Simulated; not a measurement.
# SnO2 (P4_2/mnm): Te_O, q = −1, part 2 of 2

One charge state (−1) of a substitutional impurity in SnO2 (P4_2/mnm), run in a cell of 72 host atoms with 1 O taken out and 1 Te put in.

Plane-wave PAW DFT, r2SCAN; relaxation and single points of a defect supercell at fixed charge in a uniform background.

So far: The starting structure; Relaxing the atoms, r2SCAN.

**2. Relaxing the atoms, r2SCAN (continued)**

Level of this step: plane-wave PAW DFT, r2SCAN; relaxation of all atoms of a defect supercell at fixed charge in a uniform background; PAW set soft_1.

The steps of the relaxation:

| step | energy less that of the first step (eV) | largest force component (eV/Å) |
| --- | --- | --- |
| 1 | 0.0000 | 21.3118 |
| 2 | -8.1107 | 7.6684 |
| 3 | -12.3496 | 3.2616 |
| 4 | -13.0880 | 0.7926 |
| 5 | -13.3323 | 0.5548 |
| 6 | -13.4807 | 0.4478 |
| 7 | -13.4958 | 0.3387 |
| 8 | -13.5348 | 0.1624 |
| 9 | -13.5455 | 0.0513 |
| 10 | -13.5482 | 0.0627 |
| 11 | -13.5534 | 0.1312 |
| 12 | -13.5797 | 0.4793 |
| 13 | -13.5273 | 0.8283 |
| 14 | -13.6244 | 0.2106 |
| 15 | -13.6279 | 0.0880 |
| 16 | -13.6291 | 0.0310 |
| 17 | -13.6293 | 0.0334 |
| 18 | -13.6294 | 0.0139 |

Relaxation step 13 was tried and not accepted.

The atoms that moved most (Å, from the sites as typed, ahead of the random displacement, the mean shift of all atoms taken out):

| atom | dx | dy | dz | length |
| --- | --- | --- | --- | --- |
| Sn25 | -0.962 | -0.275 | -0.002 | 1.001 |
| Te28 | 0.151 | 0.804 | -0.001 | 0.818 |
| O64 | 0.315 | 0.193 | 0.000 | 0.369 |
| O29 | -0.149 | -0.077 | -0.248 | 0.299 |
| O35 | -0.151 | -0.075 | 0.245 | 0.298 |
| O65 | 0.249 | -0.135 | 0.012 | 0.283 |
| O71 | 0.246 | -0.133 | -0.013 | 0.280 |
| O30 | -0.137 | 0.199 | -0.137 | 0.278 |

The largest force component ends at 0.0139 eV/Å, within the tolerance of 0.02 eV/Å. The energy fell by 13.63 eV, counted from the randomly displaced start.

Neighbours of Te28 at the end:

| atom | distance (Å) |
| --- | --- |
| Sn25 | 2.596 |
| O36 | 2.611 |
| O30 | 2.614 |
| Sn62 | 2.629 |
| Sn68 | 2.630 |
| O63 | 2.911 |
| O71 | 2.967 |
| O65 | 2.970 |

**3. Single point on the relaxed structure**

The relaxed structure is kept and the sampling changed to a 2×2×2 shifted mesh. This run also reports how far each state near the gap is spread, and the spin density at the nuclei.

The sampling is now a 2×2×2 shifted mesh.

Contents of qm1_M1.point/input.yaml:

```yaml
crystal:
  checkpoint: "../qm1_M1.relax.run"
  host: checkpoint
total_charge: -1
basis:
  ecutwfc: 500
  xc_grid: 2
hamiltonian:
  xc: r2scan
  pseudopotentials: { kind: paw, paw: { folder: soft_1 } }
kpoints:
  mp_grid: { grid: [2, 2, 2], shift: [0.5, 0.5, 0.5] }
magnetization:
  spin_polarized: true
  initial_magnetization: 1
  spin_locking: { lock_magnetization: hard }
scf:
  occupations: { method: fermi_dirac, width: 0.01 }
  max_iter: 60
output:
  forces: true
  eigenvalues: true
  charged_corrections:
    epsilon: [4.6, 4.6, 4.91]
    static_epsilon: [13.48, 13.48, 10.42]
    defect_position: [0.402971, 0.597029, 0.5]
  eigenstates: { localisation: true }
  populations: true
  efg: {}
  band_densities: [{ bands: [v1, v1] }, { bands: [c1, c1] }]
  write_density: true
  write_potential: true
  volumetric_format: npy
checkpoint:
  read: "../qm1_M1.relax.run"
  write: "../qm1_M1.point.run"
  compress: false
  write_wavefunctions: false
  write_every: 100000
```

Run with:

```console
$ dft run input.yaml --threads 4 --pin off --max-ram 15073MiB --backend cpu --events-out ev --progress --plain --runs-dir out
```

Numbers of over 12 decimals in the logs are rounded to 6 here.

The log of the run:

```text
[...]
crystal.checkpoint: the structure is that of <dir>, a `relax` run, at its step 18: its result, under r2scan at a charge of -1 e; 72 atoms read, 0 with a starting moment; crystal.structure_sha256 for this input is
Sn, Te: output.efg is read without spin–orbit coupling, which moves field gradients at and beside such atoms by some per cent and up to a factor of two; PAW files take it under magnetization.noncollinear and magnetization.spin_orbit
[...]
Crystal: 72 atoms, lattice volume = 869.415 Å³
Basis set: ecut = 500 eV, 22119 PW (Γ), exchange–correlation on 144×144×144 points (8 copies of the dense FFT grid, shifted against one another)
Bands: 390, of which v1, the nominal top of the filled ones, is band 318 counted from 1 (317 counted from 0)
Symmetry: 1 space group operations
[...]
k-points: 4 of 8 (time reversal used)
[...]
Stability of the state it starts from, as read at its close in the collinear treatment: not read, because the mixer in use, unlike msr1, does not test its closes by its own steps (another_mixer); its run was given moments
Starting moments: Σ|m| = 1 μB on 72 of 72 sites; this step starts from the density that it was given
[...]
SCF iter   8: F=-178638.667390 eV  HF=-178638.667390 eV  |F-HF|=3.01e-8  |Δ(HF+E_count)|=   2.52e-8  Δρ=1.22e-6 (↑1.13e-6 ↓1.22e-6)  dr2=2.42e-8  dr2_τ=3.51e-10  dr2_m=1.92e-10  M=1.000 μB ∫|m|=1.058 μB  ethr=1.24e-11  ⟨swp⟩=8.0  Hψ=17356  notcnv=0
SCF 1 converged in 8 iterations: F = -178638.667390 eV  dr2 = 2.42e-8
[...]
this state was not tested for a lower state beside it, because the mixer in use, unlike msr1, does not test its closes by its own steps (another_mixer; see scf.mixing.algorithm and scf.lower_state_search)
SCF converged after 8 iterations
Magnetization: 1.0000 μB (318.0000 up, 317.0000 down)
Absolute magnetization: 1.0427 μB (∫|ρ↑−ρ↓|, with the PAW one-centre terms)
[...]
Per-site moments (μB) at R_I (Å): [(0.0056931, 0.838204), (0.00639238, 0.838177), (0.0081279, 0.839367), [... 69 left out ...]
Free energy (F): -178638.667390 eV
[...]
Internal energy: -178638.667390 eV  (E = F + TS)
E sigma→0 (E₀):  -178638.667390 eV
Fermi energy:    12.351511 (↑ 12.998033, ↓ 11.544676) eV
[...]
--- Forces (eV/Å), atoms counted from 1 ---
  atom   1  Sn    -0.00345181     0.00404715    -0.00163027
  atom   2  Sn    -0.00126471     0.00134628    -0.00316599
  [... 9 atoms left out ...]
  atom  12  O     -0.00455613    -0.01202513    -0.00991019
  [... 5 atoms left out ...]
  atom  18  O      0.00311788     0.00468916    -0.01960086
  [... 6 atoms left out ...]
  atom  25  Sn    -0.00674410    -0.01158637     0.00414167
  [... 2 atoms left out ...]
  atom  28  Te     0.00026936     0.01099364     0.00598341
  atom  29  O     -0.00026752     0.01037197     0.01946894
  [... 15 atoms left out ...]
  atom  45  O     -0.00322883    -0.00116852     0.00743836
  [... 16 atoms left out ...]
  atom  62  Sn    -0.00053198    -0.00590917    -0.01403899
  [... 2 atoms left out ...]
  atom  65  O     -0.00734037     0.00132857     0.00527963
  [... 2 atoms left out ...]
  atom  68  Sn     0.01143777     0.00093626     0.01300948
  [... 2 atoms left out ...]
  atom  71  O      0.00117559     0.00023466     0.01952658
  [... 1 atom left out ...]
  max |Σ_I F_I| component: 1.03e-3 eV/Å
--- PAW observables at the nuclei: V_zz in 10²¹ V/m², potentials from the cell's mean, atoms counted from 1 ---
  [... 22 lines on atoms farther from the defect left out ...]
  atom  12  O  V_zz =    -9.978261   η = 0.0706   by run symmetry: allowed
            electrostatic potential = -627.585297 V   contact ρ = 2155.934995 e/Å³   contact ρ_s (e/Å³): all electrons +0.335591, valence +0.333646
  [... 10 lines on atoms farther from the defect left out ...]
  atom  18  O  V_zz =    -9.973207   η = 0.0643   by run symmetry: allowed
[...]
atom  25  Sn V_zz =   +15.930996   η = 0.2231   by run symmetry: allowed
[...]
atom  28  Te V_zz =   -27.821563   η = 0.8407   by run symmetry: allowed
[...]
atom  29  O  V_zz =   -10.265797   η = 0.2387   by run symmetry: allowed
[...]
atom  45  O  V_zz =   -10.105617   η = 0.0227   by run symmetry: allowed
[...]
atom  62  Sn V_zz =   -15.005821   η = 0.1227   by run symmetry: allowed
[...]
atom  65  O  V_zz =    -9.881380   η = 0.2804   by run symmetry: allowed
[...]
atom  68  Sn V_zz =   -14.963684   η = 0.1236   by run symmetry: allowed
[...]
atom  71  O  V_zz =    -9.896221   η = 0.2849   by run symmetry: allowed
[...]
F Makov-Payne    = n/a  (the rows are of the electrons' constant alone; dft place-levels tells what screens the charge)
[...]
--- Band table (eV; the first three rows and the last of 8) ---
[...]
[... further k-points left out ...]
--- Löwdin populations: 72 sites ---
  site symbol       q [e]    m [muB]
     0     Sn     12.1644     0.0199
     1     Sn     12.1591     0.0219
  [... 9 atoms left out ...]
    11      O      6.8749     0.0080
  [... 5 atoms left out ...]
    17      O      6.8749     0.0079
  [... 6 atoms left out ...]
    24     Sn     12.4526     0.0347
  [... 2 atoms left out ...]
    27     Te     15.7022     0.0403
    28      O      6.8670     0.0093
  [... 15 atoms left out ...]
    44      O      6.8697     0.0073
  [... 16 atoms left out ...]
    61     Sn     12.4679     0.0183
  [... 2 atoms left out ...]
    64      O      6.8768     0.0114
  [... 2 atoms left out ...]
    67     Sn     12.4677     0.0183
  [... 2 atoms left out ...]
    70      O      6.8769     0.0114
  [... 1 atom left out ...]
  spilling = 0.005158 (of n_electrons = 635.000000)
--- Band densities, each state counted as filled ---
  window                                       electrons  max residual (eV)  cut levels
  bands: [v1, v1]                    1.000000 + 1.000000             6.5e-5           0
  bands: [c1, c1]                    1.000000 + 1.000000             5.7e-5           0
```

Elapsed: 8.2 min, on 4 threads of Arm Neoverse V1, shared host; peak memory 8.1 GiB; 32 min of CPU time.

In the SCF lines HF is the Harris–Foulkes energy and dr2 the Hartree energy of the density residual, in eV; the loop may stop once dr2 is under the threshold and the program's other checks hold. Hψ counts applications of the Hamiltonian.

Under r2SCAN at a 2×2×2 shifted mesh the largest force component on this structure is 0.03 eV/Å.

States next to the filling edge at the first k-point, on the run's own zero (eigenstates.tsv). The participation number counts the atoms that a state is spread over, of 72; bands count from 0.

| spin | band | energy (eV) | occupation | participation | largest share on | share |
| --- | --- | --- | --- | --- | --- | --- |
| down | 311 | 8.939 | 1.00 | 13.6 | O36 | 0.22 |
| down | 312 | 9.000 | 1.00 | 10.6 | O30 | 0.27 |
| down | 313 | 9.199 | 1.00 | 32.7 | O36 | 0.08 |
| down | 314 | 9.883 | 1.00 | 9.4 | Te28 | 0.25 |
| down | 315 | 10.444 | 1.00 | 8.6 | Te28 | 0.27 |
| down | 316 | 10.721 | 1.00 | 6.7 | Te28 | 0.32 |
| down | 317 | 12.361 | 0.00 | 65.8 | Te28 | 0.03 |
| down | 318 | 13.773 | 0.00 | 44.2 | Sn25 | 0.07 |
| down | 319 | 13.890 | 0.00 | 63.1 | Sn61 | 0.03 |
| down | 320 | 14.043 | 0.00 | 58.9 | Sn25 | 0.03 |
| down | 321 | 14.403 | 0.00 | 29.4 | Sn25 | 0.12 |
| up | 312 | 8.983 | 1.00 | 10.4 | O30 | 0.28 |
| up | 313 | 9.181 | 1.00 | 32.8 | O36 | 0.08 |
| up | 314 | 9.854 | 1.00 | 9.4 | Te28 | 0.25 |
| up | 315 | 10.420 | 1.00 | 8.5 | Te28 | 0.27 |
| up | 316 | 10.685 | 1.00 | 6.7 | Te28 | 0.32 |
| up | 317 | 12.309 | 1.00 | 65.6 | Te28 | 0.03 |
| up | 318 | 13.720 | 0.00 | 43.6 | Sn25 | 0.08 |
| up | 319 | 13.844 | 0.00 | 62.7 | Sn61 | 0.03 |
| up | 320 | 13.996 | 0.00 | 58.6 | Sn32 | 0.03 |
| up | 321 | 14.349 | 0.00 | 29.8 | Sn25 | 0.11 |
| up | 322 | 14.594 | 0.00 | 28.0 | Sn62 | 0.11 |

Under r2SCAN at the first k-point of a 2×2×2 shifted mesh, the highest filled state is spin up, spread over 66 of 72 atoms, and the lowest empty one, 0.05 eV above it, is spin down, spread over 66 of 72 atoms.

Valence electrons by atom (Löwdin), nearest atoms first, with the excess over far atoms of the same element, which can also hold differences between inequivalent host sites (the log counts sites from 0):

| atom | distance from the centre (Å) | electrons | excess |
| --- | --- | --- | --- |
| Te28 | 0.82 | 15.702 | - |
| Sn62 | 2.21 | 12.468 | 0.305 |
| Sn68 | 2.21 | 12.468 | 0.305 |
| O45 | 2.68 | 6.870 | -0.003 |
| Sn25 | 2.69 | 12.453 | 0.290 |
| O12 | 2.94 | 6.875 | 0.002 |
| O18 | 2.95 | 6.875 | 0.002 |
| O71 | 3.10 | 6.877 | 0.004 |

The atoms' spheres hold 0.58 of the 1 μB, none over 0.03 μB.

Isotropic hyperfine couplings from the contact spin densities (Fermi contact term with core polarisation, no dipolar part), the largest:

| atom | isotope | distance from the centre (Å) | contact spin density (e/Å³) | A (MHz) |
| --- | --- | --- | --- | --- |
| Sn61 | 119Sn | 3.69 | 7.93 | -1969.6 |
| Sn26 | 119Sn | 4.36 | 6.57 | -1631.8 |
| Sn32 | 119Sn | 4.36 | 6.56 | -1628.5 |
| Sn25 | 119Sn | 2.69 | 6.04 | -1499.3 |
| Sn7 | 119Sn | 3.61 | 5.89 | -1462.7 |
| Sn8 | 119Sn | 5.73 | 5.65 | -1404.0 |
| Sn14 | 119Sn | 5.73 | 5.65 | -1402.9 |
| Sn55 | 119Sn | 4.85 | 5.08 | -1261.0 |
| Sn67 | 119Sn | 4.85 | 5.07 | -1258.4 |
| Sn37 | 119Sn | 5.69 | 5.04 | -1252.6 |

Spin density in the ab plane at fractional z = 0.500, through the centre, with atoms of Sn and O and Te within 0.45 Å of it.

Ten even steps from '_' (-0.56 × 1e-2 e/Å³) to '@' (3.55 × 1e-2 e/Å³), each cell a mean:
```
....::..........................::::..................
..++##--......................==##==..................
..**@@++......................++@@==......::..........
....::..........................::....::::::::........
..........::::::......::::..........::......::::......
..::::......::::..::::::::::::....::::..____::::::....
..::::____........::..::::........::::..__..::::......
....::............::::::..........::::::::::::....::..
....::::::::....::----::::............::::::....--++==
......::::......::--==--::......................--##++
..................::--::::........................::..
......................................................
....::::..............................................
..--##==......................::==--..................
..--**--......................::++==..................
....::....::::::::............::--::..................
........::::....::::........................::........
........::..____..::....................__..::........
........::..____..::....................__..::........
........::::::::::..................::....::..........
............::......::--::............::::....::----..
....................==**--....................--++==..
....................::--::....................::--::..
......................................................
```
Columns run along a (9.5 Å), rows up along b (9.5 Å). Atoms in or near the plane, at fractional coordinates: Sn at (0.25, 0.25), O at (0.10, 0.41), O at (0.41, 0.10), Sn at (0.15, 0.72), O at (0.09, 0.92), Te at (0.42, 0.68), Sn at (0.74, 0.24), O at (0.60, 0.39), O at (0.90, 0.10), Sn at (0.76, 0.76), O at (0.61, 0.92), O at (0.94, 0.62).

Electrostatic potential energy in the ab plane at fractional z = 0.500, through the centre, with atoms of Sn and O and Te within 0.45 Å of it. With pseudopotentials it is smooth inside the atoms' cores, unlike the true potential.

Ten even steps from '0' (-26 eV) to '9' (17 eV), each cell a mean:
```
842389999999888512899999998
710059999999987100499999999
820059999999998300587788999
974567899999999866632257899
874212688877789987336415899
852573267521258886169924899
842896266148516887247615888
752473366179815888521247535
575223687226316898876786000
688777888632258899998997100
888889999887788899999999645
888999999998888899999999988
874489999999888778999999988
820039999999996102899999998
830038888899995000788889999
984465335789998313654678999
999852442479999987323247999
999734995279999985289626899
999842883379999985289626899
999863122666899986223247689
999987667500389998754561016
999999889400179999888870004
889999999831488999999994127
888999999998888889999999888
```
Columns run along a (9.5 Å; values clipped at the 3rd and 97th percentile), rows up along b (9.5 Å). Atoms in or near the plane, at fractional coordinates: Sn at (0.25, 0.25), O at (0.10, 0.41), O at (0.41, 0.10), Sn at (0.15, 0.72), O at (0.09, 0.92), Te at (0.42, 0.68), Sn at (0.74, 0.24), O at (0.60, 0.39), O at (0.90, 0.10), Sn at (0.76, 0.76), O at (0.61, 0.92), O at (0.94, 0.62).

Valence density in the ab plane at fractional z = 0.500, through the centre, with atoms of Sn and O and Te within 0.45 Å of it. It is the smooth field of the valence electrons, not physical close to the nuclei.

Ten steps, logarithmic in the rise over the least value, from '0' (0 e/Å³) to '9' (16 e/Å³), each cell a mean:
```
356531000001112566410000111
468752000000013687521000001
367742000000013577421100001
244432100001111344334321000
123453211122221112467752000
125787422345432111589862100
136898533478853111478752222
325786433589963111245433455
422443222478742100111124787
421111111234432100000014677
211000000122221000000002454
112210000011111111000000122
235531000000112343100000001
357752100000024676310000001
367753110000025787421000001
135543332100013665322210000
012235775210001333466521000
000137897410000112688741000
000136887321100002689742110
000013554344310001466534432
100001122467631000122246764
200000012578631000001247875
110000001466531110000135653
122210000123211232100012332
```
Columns run along a (9.5 Å), rows up along b (9.5 Å). Atoms in or near the plane, at fractional coordinates: Sn at (0.25, 0.25), O at (0.10, 0.41), O at (0.41, 0.10), Sn at (0.15, 0.72), O at (0.09, 0.92), Te at (0.42, 0.68), Sn at (0.74, 0.24), O at (0.60, 0.39), O at (0.90, 0.10), Sn at (0.76, 0.76), O at (0.61, 0.92), O at (0.94, 0.62).

From the caveats of place-levels on the r2SCAN run of this state at a 2×2×2 shifted mesh, each cut to its opening words:

- charge −1 (1 μB): it parts from the run at its places by a charge that spreads by about 3.6 Å along one vector (1.6 Å or more is wide), by its potential at epsilon [4.6, 4.6, [...]
- charge −1 (1 μB): a band-filling correction moves a carrier to the host's band edge, which changes its energy by -1.274 eV
- charge −1 (1 μB): its alignment with the host at atomic sites is doubtful: the mean over the far sites moves by -0.1176 eV from their farther parts to their nearer, more than [...]
- charge −1 (1 μB): its displacements don't fall off away from the defect: farther atoms stand 0.052 Å off the host's places
- charge −1 (1 μB): flagged: stability check not made

**4. Results**

```
charge                                                                 : −1
total moment                                                           : 1.00 μB, locked in the input
energy gained in the first finished relaxation of this state as set up : 13.63 eV, from the randomly displaced start
largest displacement from the ideal sites                              : 1.00 Å
neighbours of Te28                                                     : Sn 2.60, O 2.61, O 2.61, Sn 2.63, Sn 2.63, O 2.91, O 2.97, O 2.97 Å
move of Te28 off its site                                              : 0.82 Å
highest filled state at the first k-point                              : spin up, spread over 66 of 72 atoms
lowest empty state at the first k-point                                : 0.05 eV above it, spin down, spread over 66 of 72 atoms
```

At charge −1 the cell relaxes by 13.63 eV from its start (a figure that depends in part on that start) in its first finished relaxation; after the last one (r2SCAN) atoms stand up to 1.00 Å from the ideal sites; at the first k-point the highest filled state is spread over 66 of 72 atoms and the lowest empty one lies 0.05 eV above it. place-levels (r2SCAN) holds charge −1 at 1 μB, and puts (0/−1) at 1.81 eV (with band filling) above the valence top, with a gap of 1.80 eV. The energy fell by 13.629 eV from the randomly displaced start; against the sites as typed, Sn25 ends farthest off, by 1.00 Å, once the mean shift is taken out. Te28 ends 0.82 Å from where it was put, so the defect's name tells the start alone. Against a neutral run at the same places, place-levels reads the difference in charge as wide (3.64 Å where it is widest against the cell, wide from 1.65 Å); the carrier so read can be that of either run. Under r2SCAN at a 2×2×2 shifted mesh, the place-levels run that reads this state adds a band-filling term of -1.27 eV, which it does where it finds carriers beyond a band edge of the host. Under r2SCAN the spin or a carrier reads as spread out; as far as it is, those hyperfine couplings shrink as the cell grows and aren't those of a centre alone. What this leaves open: r2SCAN makes the gap too small and tends to spread out bound carriers; spin–orbit coupling, which can matter with heavy atoms, is left out.

[Logs are printed without paths, hosts, clocks, repeated set-up lines and the standing remarks that a program may print on its own settings, such as how far it seeks lower states.]

[Hosts, paths, dates, database ids (printed as entryN), source tags and the programs' standing remarks are cut or masked in the printed files.]

[A defect's name tells the site on which it was built; relaxed atoms can leave that site.]

[For some hosts the program warned that the k-mesh of the response run may be too coarse for force constants and the static dielectric constant; such warnings are not shown here.]
